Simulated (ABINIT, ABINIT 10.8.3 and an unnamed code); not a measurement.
**LiCl (P6_3mc): Bethe-Salpeter spectra with ABINIT**

Aim: the absorption spectrum of LiCl (P6_3mc) with electron-hole interaction, and what each part of the kernel does.

Calculated with ABINIT 10.8.3 and the unnamed code; LDA and many-body steps on it, plane waves.

## 1. The starting structure

Symmetry: P6_3mc, No. 186, hexagonal system. The conventional cell has a = 3.925 Å, b = 3.925 Å, c = 6.357 Å, α = 90.00°, β = 90.00°, γ = 120.00°. Li has 4 Cl at 2.40 Å nearest. Nearest to Cl lie 4 Li at 2.40 Å. Farther neighbours and most contacts between anions are not listed.

The cell and positions are those that the Materials Project relaxed with its own functionals (PBE, PBE+U or r2SCAN), kept fixed. This is not the form that LiCl usually takes at ambient conditions.

## 2. Empty states on the mesh, 3×3×2 mesh, 74 bands

This step: ABINIT 10.8.3; DFT, LDA, plane waves, norm-conserving pseudopotentials.

The sums over transitions need many empty states on a uniform mesh; this step solves for them.

File run.abi:

```
acell 3*1.0 Angstrom
rprim 
  3.924882208329 0.000000000018 0.000000000000
  -1.962441104180 3.399047699266 0.000000000000
  0.000000000000 0.000000000000 6.357161000000
ntypat 2
znucl 3 17
natom 4
typat 1 1 2 2
xred 
  0.666666666667 0.333333333333 0.876017000000
  0.333333333333 0.666666666667 0.376017000000
  0.666666666667 0.333333333333 0.498984000000
  0.333333333333 0.666666666667 0.998984000000
pp_dirpath "pseudos"
pseudos "Li.upf, Cl.upf"
ecut 33
ngkpt 3 3 2
nshiftk 1
shiftk 0 0 0
kptopt 1
chksymbreak 0
iscf -2
irdden 1
istwfk *1
nband 74
nbdbuf 6
tolwfr 1e-09
nstep 60
prtvol 0
indata_prefix "in"
outdata_prefix "out"
tmpdata_prefix "tmp"
```

On the command line:

```bash
$ OMP_NUM_THREADS=1 mpirun -n 4 abinit run.abi > log
```

Numbers of over 12 decimals in the logs are rounded to 6 here.

Log:

```text
.Version 10.8.3 of ABINIT. v10.8.2 released Aug 2026.

 Symmetries : space group P6_3 m c (#186); Bravais hP (primitive hexag.)
[... echo of the input left out ...]
== DATASET  1 ==================================================================
-   mpi_nproc: 4, omp_nthreads: 1 (-1 if OMP is not activated)

--- !DatasetInfo
iteration_state: {dtset: 1, }
dimensions: {natom: 4, nkpt: 6, mband: 74, nsppol: 1, nspinor: 1, nspden: 1, mpw: 5228, }
cutoff_energies: {ecut:  33.0, pawecutdg:  -1.0, }
[...]
1.39697    1.39697    1.42399    1.43057    1.43057    1.45778    1.45778    1.46600
   1.47651    1.49131    1.49131    1.49606    1.49606    1.54567    1.56978    1.59161
   1.59207    1.61365
 prteigrs : prtvol=0 or 1, do not print more k-points.

== END DATASET(S) ==============================================================
================================================================================

 -outvars: echo values of variables after computation  --------
            nband          74
             nkpt           6
          spgroup         186
 [... the other variables as echoed above ...]

 Calculation completed.
```

Wall time 28 s (4 MPI ranks of Arm Neoverse N1, shared host); peak memory 0.3 GiB; 1.9 min of CPU time.

This step gave:

```
gap                                                           : 5.518 eV
k of the valence top                                          : 0, 0, 0
k of the conduction bottom                                    : 0, 0, 0
least direct gap                                              : 5.518 eV
k points computed                                             : 6
lowest point of the top converged band, above the valence top : 41.18 eV
```

On this mesh the gap is 5.518 eV.

The density comes from a self-consistent run that is not shown.

## 3. Screening, 3×3×2 mesh, 68 bands, screening to 98 eV

The RPA dielectric matrix is built and inverted for each q.

This step: RPA screening on LDA, plane waves, norm-conserving pseudopotentials.

run.abi: that of step 2 with these lines changed.

```diff
@@ -22,10 +22,11 @@
 chksymbreak 0
-iscf -2
-irdden 1
 istwfk *1
-nband 74
-nbdbuf 6
-tolwfr 1e-09
-nstep 60
-prtvol 0
+occopt 1
+irdwfk 1
+optdriver 3
+nband 68
+ecuteps 3.6
+inclvkb 2
+awtr 1
+symchi 1
 indata_prefix "in"
```

Log:

```text
.Version 10.8.3 of ABINIT. v10.8.2 released Aug 2026.

 Symmetries : space group P6_3 m c (#186); Bravais hP (primitive hexag.)
[... echo of the input left out ...]
== DATASET  1 ==================================================================
-   mpi_nproc: 4, omp_nthreads: 1 (-1 if OMP is not activated)

--- !DatasetInfo
iteration_state: {dtset: 1, }
dimensions: {natom: 4, nkpt: 6, mband: 68, nsppol: 1, nspinor: 1, nspden: 1, mpw: 5228, }
cutoff_energies: {ecut:  33.0, pawecutdg:  -1.0, }
[...]
--------------------------------------------------------------------------------
[... chi0 elements left out ...]
 For q-point:  0.000010 0.000020 0.000030
  dielectric constant =   2.4419
  dielectric constant without local fields =   2.8904

  Average fulfillment of the sum rule on Im[epsilon] for q-point    1 :     58.89  [%]
[... wings left out ...]
  q-point number  2        q = ( 0.333333, 0.000000, 0.000000) [r.l.u.]
--------------------------------------------------------------------------------
[... chi0 elements left out ...]
  Average fulfillment of the sum rule on Im[epsilon] for q-point    2 :     64.55  [%]

 [... 4 further q-points ...]
```

The job ended after 15 s (4 MPI ranks; peak memory 0.73 GiB).

This step gave:

- ε∞ with local fields, on this mesh, along the program's q direction: 2.442
- the same without local fields: 2.890
- plasma frequency: 18.03 eV
- plane waves in the screening matrix: 185

Local fields lower ε∞ by 16 %. On a Γ-centred mesh this coarse the value itself is usually too large, while a short band sum pulls it down.

## 4. Self-energy, 3×3×2 mesh, 68 bands, screening to 98 eV

The self-energy is evaluated for the states that the input lists, and the levels follow from it, in one-shot runs by the linearised quasiparticle equation.

This step: G0W0 on LDA, plane waves, norm-conserving pseudopotentials.

run.abi: that of step 3 with these lines changed.

```diff
@@ -25,8 +25,15 @@
 irdwfk 1
-optdriver 3
+optdriver 4
 nband 68
+gwcalctyp 0
+ecutsigx 33
+symsigma 1
+nkptgw 1
+kptgw 
+  0.0000000000 0.0000000000 0.0000000000
+bdgw 
+  8 12
 ecuteps 3.6
-inclvkb 2
-awtr 1
-symchi 1
+irdscr 1
+ppmodel 1
 indata_prefix "in"
```

Log:

```text
.Version 10.8.3 of ABINIT. v10.8.2 released Aug 2026.

 Symmetries : space group P6_3 m c (#186); Bravais hP (primitive hexag.)
[... echo of the input left out ...]
== DATASET  1 ==================================================================
-   mpi_nproc: 4, omp_nthreads: 1 (-1 if OMP is not activated)

--- !DatasetInfo
iteration_state: {dtset: 1, }
dimensions: {natom: 4, nkpt: 6, mband: 68, nsppol: 1, nspinor: 1, nspden: 1, mpw: 5228, }
cutoff_energies: {ecut:  33.0, pawecutdg:  -1.0, }
[...]
10  -1.790 -14.304 -18.616   2.317   0.811  -0.233 -15.922  -1.618  -3.407
       11   3.728  -7.876  -3.504  -2.780   0.861  -0.162  -6.506   1.370   5.098
       12   6.014  -8.461  -3.676  -2.834   0.857  -0.167  -6.789   1.672   7.686

== END DATASET(S) ==============================================================
================================================================================

 -outvars: echo values of variables after computation  --------
           etotal      0.0000000000E+00
            nband          68
             nkpt           6
          spgroup         186
 [... the other variables as echoed above ...]

 Calculation completed.
```

Run time: 4.9 s. Hardware: 4 MPI ranks; peak memory 0.46 GiB.

This step gave:

| Item | Value |
| --- | --- |
| G0W0 gap on the points computed | 8.505 eV |
| starting gap on the mesh | 5.518 eV |
| k of the valence top | 0, 0, 0 |
| k of the conduction bottom | 0, 0, 0 |
| least direct G0W0 gap on the computed points | 8.505 eV |

The gap on the mesh goes from 5.52 eV to 8.50 eV, a correction of +2.99 eV.

The gap opens by 2.987 eV; the next steps shift the empty bands rigidly by 2.987 eV.

## 5. Excitons

Light makes an electron and a hole together. The Bethe-Salpeter equation adds their screened attraction and their exchange, in a window of bands around the gap.

This step: Bethe-Salpeter equation on LDA with a scissors shift, plane waves, norm-conserving pseudopotentials.

run.abi: that of step 4 with these lines changed.

```diff
@@ -25,15 +25,17 @@
 irdwfk 1
-optdriver 4
-nband 68
-gwcalctyp 0
-ecutsigx 33
-symsigma 1
-nkptgw 1
-kptgw 
-  0.0000000000 0.0000000000 0.0000000000
-bdgw 
-  8 12
+optdriver 99
+bs_calctype 1
+mbpt_sciss 2.987 eV
+bs_loband 5
+nband 18
+bs_exchange_term 1
+bs_coulomb_term 11
+bs_coupling 0
+bs_algorithm 1
+bs_freq_mesh 0 15 0.1 eV
+zcut 0.15 eV
 ecuteps 3.6
+ecutwfn 16.5
+inclvkb 2
 irdscr 1
-ppmodel 1
 indata_prefix "in"
```

Log:

```text
.Version 10.8.3 of ABINIT. v10.8.2 released Aug 2026.

 Symmetries : space group P6_3 m c (#186); Bravais hP (primitive hexag.)
[... echo of the input left out ...]
== DATASET  1 ==================================================================
-   mpi_nproc: 4, omp_nthreads: 1 (-1 if OMP is not activated)

--- !DatasetInfo
iteration_state: {dtset: 1, }
dimensions: {natom: 4, nkpt: 6, mband: 18, nsppol: 1, nspinor: 1, nspden: 1, mpw: 1854, }
cutoff_energies: {ecut:  16.5, pawecutdg:  -1.0, }
electrons: {nelect:   2.00000000E+01, charge:   0.00000000E+00, occopt:   1.00000000E+00, tsmear:   1.00000000E-02, }

 Exciton: Calculation of dielectric properties by solving the Bethe-Salpeter equation
 in frequency domain and reciprocal space on a transitions basis set.
 Based on a program developed by L. Reining, V. Olevano, F. Sottile,
 S. Albrecht, and G. Onida. Incorporated in ABINIT by M. Giantomassi.

.Using double precision arithmetic ; gwpc =  8

[... cell and pseudopotentials left out ...]
--------------------------------------------------------------------------------

 ==== K-mesh for the wavefunctions ====
 Number of points in the irreducible wedge :     6
[... list of points left out ...]
 Together with 12 symmetry operations and time-reversal symmetry
 yields    18 points in the full Brillouin Zone.

 ==== Q-mesh for the screening function ====
 Number of points in the irreducible wedge :     6
[... list of points left out ...]
 Together with 12 symmetry operations and time-reversal symmetry
 yields    18 points in the full Brillouin Zone.

 vcoul_init : cutoff-mode = AUXILIARY_FUNCTION
 q-points for optical limit:   1
     1)      0.000010    0.000020    0.000030
 setmesh: FFT mesh size selected  =    18x   18x   36
          total number of points  =        11664

 ==== Fundamental parameters for the solution of the Bethe-Salpeter equation: ====
 Algorithm: Direct diagonalization.
 Dimension of the v, W matrices,  npweps  = 185
 Cutoff for the wavefunctions,    npwwfn  = 1809
 Number of k-points in the IBZ,   nkibz   = 6
 Highest empty band included,     nband   = 18
 === Spin UP ===
 Number of resonant transitions          864
 Lowest occupied state                   5
 Highest occupied state                  10
 Lowest unoccupied state                 11
 Highest unoccupied state                18
 Minimum frequency [eV]           Emin    =   0.00
 Maximum frequency [eV]           Emax    =  15.00
 Frequency step [eV]              dE      =   0.10
 Lorentzian broadening [eV]       eta     =   0.15
 RPA L0 with KS energies and KS wavefunctions
 Scissors operator energy [eV] =          2.99
 Local fields effects (v term) included
 Excitonic effects (W term) included
 Full W_GG' included
 W is read from an external SCR file
 Resonant-only calculation (Hermitian case)

 Calculating epsilon_Macro(q-->0,w), along the following directions:
 q = (  1.022295  0.000000  0.000000) [r.l.u.]
 q = (  0.000000  1.022295  0.000000) [r.l.u.]
 q = (  0.000000  0.000000  1.911975) [r.l.u.]
 q = (  1.180445 -0.590222  0.000000) [r.l.u.]
 q = (  0.000000  1.022295  0.000000) [r.l.u.]
 q = (  0.000000  0.000000  1.911975) [r.l.u.]
 Number of electrons calculated from density =   19.9895; Expected =   20.0000
 average of density, n =  0.034927
 r_s =    1.8978
 omega_plasma =   18.0275 [eV]

. Writing resonant excitonic Hamiltonian on file out_BSR; file size=   0.01 [Gb].
 Direct diagonalization of the resonant excitonic Hamiltonian, Matrix size= 864
. Using LAPACK sequential version.
 Excitonic eigenvalues in eV up to n=   32
   7.04692   7.04728   7.05571   7.32188   7.32202   8.32213   8.32250   8.36658
   8.36696   8.46259   8.60435   8.63205   8.63260   8.65007   8.65065   8.68594
   8.70595   8.79877   8.79889   8.83387   8.83414   8.84795   8.84822   8.90017
   8.90039   8.92803   8.93289   8.96492   8.96503   9.04849   9.04872   9.05040

 First excitonic eigenvalue=    7.05 [eV]
 Last  excitonic eigenvalue=   16.89 [eV]

 GW  direct gap       8.50  0.00 [eV]
 EXC direct gap       7.05  0.00 [eV]
 EXC binding energy   1.46  0.00 [eV]

 Excitonic eigenvalues up to the GW energy gap [eV]
  1 (  7.05  0.00)
  2 (  7.05  0.00)
  3 (  7.06  0.00)
  4 (  7.32  0.00)
  5 (  7.32  0.00)
  6 (  8.32  0.00)
  7 (  8.32  0.00)
  8 (  8.37  0.00)
  9 (  8.37  0.00)
 10 (  8.46  0.00)

 Macroscopic dielectric function:
 omega [eV] <KS_RPA_nlf>  <GW_RPA_nlf>  <BSE>
   0.0000   2.5948   0.0000   2.1933   0.0000   2.5019   0.0000
   0.1000   2.5950   0.0007   2.1933   0.0003   2.5021   0.0005
   0.2000   2.5957   0.0013   2.1936   0.0005   2.5026   0.0011
   0.3000   2.5968   0.0020   2.1940   0.0008   2.5035   0.0016
   0.4000   2.5983   0.0026   2.1946   0.0010   2.5048   0.0022
   0.5000   2.6002   0.0033   2.1954   0.0013   2.5065   0.0028
   0.6000   2.6027   0.0039   2.1963   0.0015   2.5085   0.0033
   0.7000   2.6055   0.0046   2.1975   0.0018   2.5109   0.0039
   0.8000   2.6088   0.0053   2.1987   0.0021   2.5136   0.0045
   0.9000   2.6126   0.0060   2.2002   0.0023   2.5168   0.0050

 Writing KS-RPA macroscopic dielectric function without local fields to file: out_RPA_NLF_MDF
 Writing GW-RPA macroscopic dielectric function without local fields to file: out_GW_NLF_MDF
 Writing EXC Macroscopic dielectric function to file: out_EXC_MDF

== END DATASET(S) ==============================================================
================================================================================

 -outvars: echo values of variables after computation  --------
           etotal      0.0000000000E+00
            nband          18
             nkpt           6
          spgroup         186
 [... the other variables as echoed above ...]

 Calculation completed.
```

Elapsed: 37 s, on 4 MPI ranks; peak memory 0.35 GiB.

This step gave:

```yaml
direct_gap_of_the_transition_levels: 8.505 eV
transitions_in_the_window: 864
first_strong_exciton_over_a_fiftieth_of_the_strongest_listed: 7.047 eV
lowest_state: 7.047 eV
binding_of_the_lowest_state_below_the_direct_gap: 1.458 eV
coulomb_term_of_one_mesh_cell: 1.454 eV
```

The binding is 1.0 times the screened Coulomb term of one mesh cell (1.45 eV), so it is not shown settled.

The lowest state lies at 7.047 eV, 1.458 eV under the direct gap.

Lines within 3 meV are set at the lowest of them, and the highest group, which the list may cut short, is left out. Lines of the exciton spectrum (strongest = 100):

```tsv
position (eV)	lines merged	oscillator strength, relative
7.047	2	71
7.056	1	31
7.322	2	0.0
8.322	2	100
8.367	2	0.0
8.463	1	51
8.604	1	0.0
8.632	2	0.7
8.650	2	0.0
```

The ε₂ has structure finer than the step of the table below, so its rows give means over 0.5 eV, whole bins alone (the curve runs from 0 to 15 eV). Peaks (eV: height): BSE 7.10: 6.53, 8.40: 8.81, 10.50: 3.32, 11.90: 4.64; no electron-hole interaction 8.50: 1.80, 10.70: 7.88, 11.70: 4.47, 13.00: 8.11, 14.60: 4.55; Kohn-Sham, no shift 5.50: 1.76, 7.70: 7.91, 8.80: 4.50, 10.10: 8.01, 11.60: 4.62.

Mean over the three Cartesian directions of q; broadening 0.15 eV; transition window only. Limits: finite bands, cutoff and mesh; coarse k mesh; exciton not shown settled in the k mesh. Table of ε₂ by photon energy; means over each step:

```tsv
photon energy (eV)	BSE	no electron-hole interaction	Kohn-Sham, no shift
0.5	0.00276	0.00128	0.00329
1.0	0.00566	0.00261	0.00674
1.5	0.00877	0.00400	0.0106
2.0	0.0123	0.00549	0.0150
2.5	0.0166	0.00710	0.0204
3.0	0.0218	0.00894	0.0276
3.5	0.0286	0.0111	0.0377
4.0	0.0379	0.0136	0.0542
4.5	0.0516	0.0166	0.0885
5.0	0.0739	0.0203	0.235
5.5	0.116	0.0253	1.14
6.0	0.219	0.0320	0.392
6.5	0.723	0.0418	0.462
7.0	4.38	0.0581	1.84
7.5	1.39	0.0930	5.17
8.0	2.68	0.248	4.23
8.5	6.03	1.15	3.33
9.0	2.69	0.384	3.18
9.5	2.18	0.477	2.44
10.0	2.44	1.89	6.33
10.5	3.09	5.28	4.32
11.0	2.38	4.13	2.48
11.5	4.01	3.37	3.58
12.0	3.95	3.12	2.02
12.5	2.08	2.48	1.87
13.0	1.90	6.40	0.857
13.5	1.66	4.24	0.539
14.0	1.21	2.46	0.189
14.5	0.905	3.61	0.0836
```

## 6. Triplet (no exchange term)

run.abi: that of step 5 with these lines changed.

```diff
@@ -29,4 +29,4 @@
 bs_loband 5
-nband 18
-bs_exchange_term 1
+nband 14
+bs_exchange_term 0
 bs_coulomb_term 11
@@ -34,3 +34,3 @@
 bs_algorithm 1
-bs_freq_mesh 0 15 0.1 eV
+bs_freq_mesh 0 13 0.1 eV
 zcut 0.15 eV
```

Log:

```text
.Version 10.8.3 of ABINIT. v10.8.2 released Aug 2026.

 Symmetries : space group P6_3 m c (#186); Bravais hP (primitive hexag.)
[... echo of the input left out ...]
== DATASET  1 ==================================================================
-   mpi_nproc: 4, omp_nthreads: 1 (-1 if OMP is not activated)

--- !DatasetInfo
iteration_state: {dtset: 1, }
dimensions: {natom: 4, nkpt: 6, mband: 14, nsppol: 1, nspinor: 1, nspden: 1, mpw: 1854, }
cutoff_energies: {ecut:  16.5, pawecutdg:  -1.0, }
electrons: {nelect:   2.00000000E+01, charge:   0.00000000E+00, occopt:   1.00000000E+00, tsmear:   1.00000000E-02, }

 Exciton: Calculation of dielectric properties by solving the Bethe-Salpeter equation
 in frequency domain and reciprocal space on a transitions basis set.
 Based on a program developed by L. Reining, V. Olevano, F. Sottile,
 S. Albrecht, and G. Onida. Incorporated in ABINIT by M. Giantomassi.

.Using double precision arithmetic ; gwpc =  8

[... cell and pseudopotentials left out ...]
--------------------------------------------------------------------------------

 ==== K-mesh for the wavefunctions ====
 Number of points in the irreducible wedge :     6
[... list of points left out ...]
 Together with 12 symmetry operations and time-reversal symmetry
 yields    18 points in the full Brillouin Zone.

 ==== Q-mesh for the screening function ====
 Number of points in the irreducible wedge :     6
[... list of points left out ...]
 Together with 12 symmetry operations and time-reversal symmetry
 yields    18 points in the full Brillouin Zone.

 vcoul_init : cutoff-mode = AUXILIARY_FUNCTION
 q-points for optical limit:   1
     1)      0.000010    0.000020    0.000030
 setmesh: FFT mesh size selected  =    18x   18x   36
[...]
average of density, n =  0.034927
 r_s =    1.8978
 omega_plasma =   18.0275 [eV]

. Writing resonant excitonic Hamiltonian on file out_BSR; file size=   0.00 [Gb].
 Direct diagonalization of the resonant excitonic Hamiltonian, Matrix size= 432
. Using LAPACK sequential version.
 Excitonic eigenvalues in eV up to n=   32
   6.99282   6.99302   7.00965   7.24955   7.24968   8.25683   8.25713   8.29243
   8.31210   8.31238   8.38754   8.62548   8.64098   8.64153   8.65699   8.65759
   8.70869   8.73970   8.73989   8.78755   8.78777   8.84862   8.84878   8.86542
   8.86558   8.97729   8.97744   8.97961   8.98368   8.98716   9.00892   9.00922

 First excitonic eigenvalue=    6.99 [eV]
 Last  excitonic eigenvalue=   13.55 [eV]

 GW  direct gap       8.50  0.00 [eV]
 EXC direct gap       6.99  0.00 [eV]
 EXC binding energy   1.51  0.00 [eV]

 Excitonic eigenvalues up to the GW energy gap [eV]
  1 (  6.99  0.00)
  2 (  6.99  0.00)
  3 (  7.01  0.00)
[...]
10 (  8.31  0.00)
 11 (  8.39  0.00)

 Macroscopic dielectric function:
 omega [eV] <KS_RPA_nlf>  <GW_RPA_nlf>  <BSE>
   0.0000   2.2034   0.0000   1.8834   0.0000   2.1651   0.0000
   0.1000   2.2036   0.0006   1.8835   0.0002   2.1652   0.0005
   0.2000   2.2042   0.0011   1.8837   0.0004   2.1657   0.0010
[...]
0.8000   2.2155   0.0046   1.8879   0.0017   2.1757   0.0040
   0.9000   2.2187   0.0052   1.8891   0.0019   2.1786   0.0046

 Writing KS-RPA macroscopic dielectric function without local fields to file: out_RPA_NLF_MDF
 Writing GW-RPA macroscopic dielectric function without local fields to file: out_GW_NLF_MDF
 Writing EXC Macroscopic dielectric function to file: out_EXC_MDF

== END DATASET(S) ==============================================================
================================================================================

 -outvars: echo values of variables after computation  --------
           etotal      0.0000000000E+00
            nband          14
             nkpt           6
          spgroup         186
 [... the other variables as echoed above ...]

 Calculation completed.
```

Wall time 12 s (4 MPI ranks); peak memory 0.32 GiB.

The lowest triplet lies at 6.993 eV; without spin-orbit coupling triplets are dark, so no spectrum is read.

(Part 1 of 3 ends here.)

[Paths, hosts, dates, memory and timing lines, banners, echoed tables and standing remarks are left out of the program output.]

[Logs are printed without paths, hosts, clocks, repeated set-up lines and the standing remarks that a program may print on its own settings, such as how far it seeks lower states.]

[Runs of the session that timed out or met a known fault of the program may be left out.]

[Hosts, paths, dates, database ids (printed as entryN), source tags and the programs' standing remarks are cut or masked in the printed files.]

[G0W0 gaps are taken among the corrected bands and points alone; a level outside them can change the order at an edge.]

[Where the unnamed code stands beside ABINIT at settings called matched, ABINIT's density can come from a denser mesh and the files from another edition; pairs whose starting gaps differed by over 0.03 eV were left out, so agreement reads better than it is.]
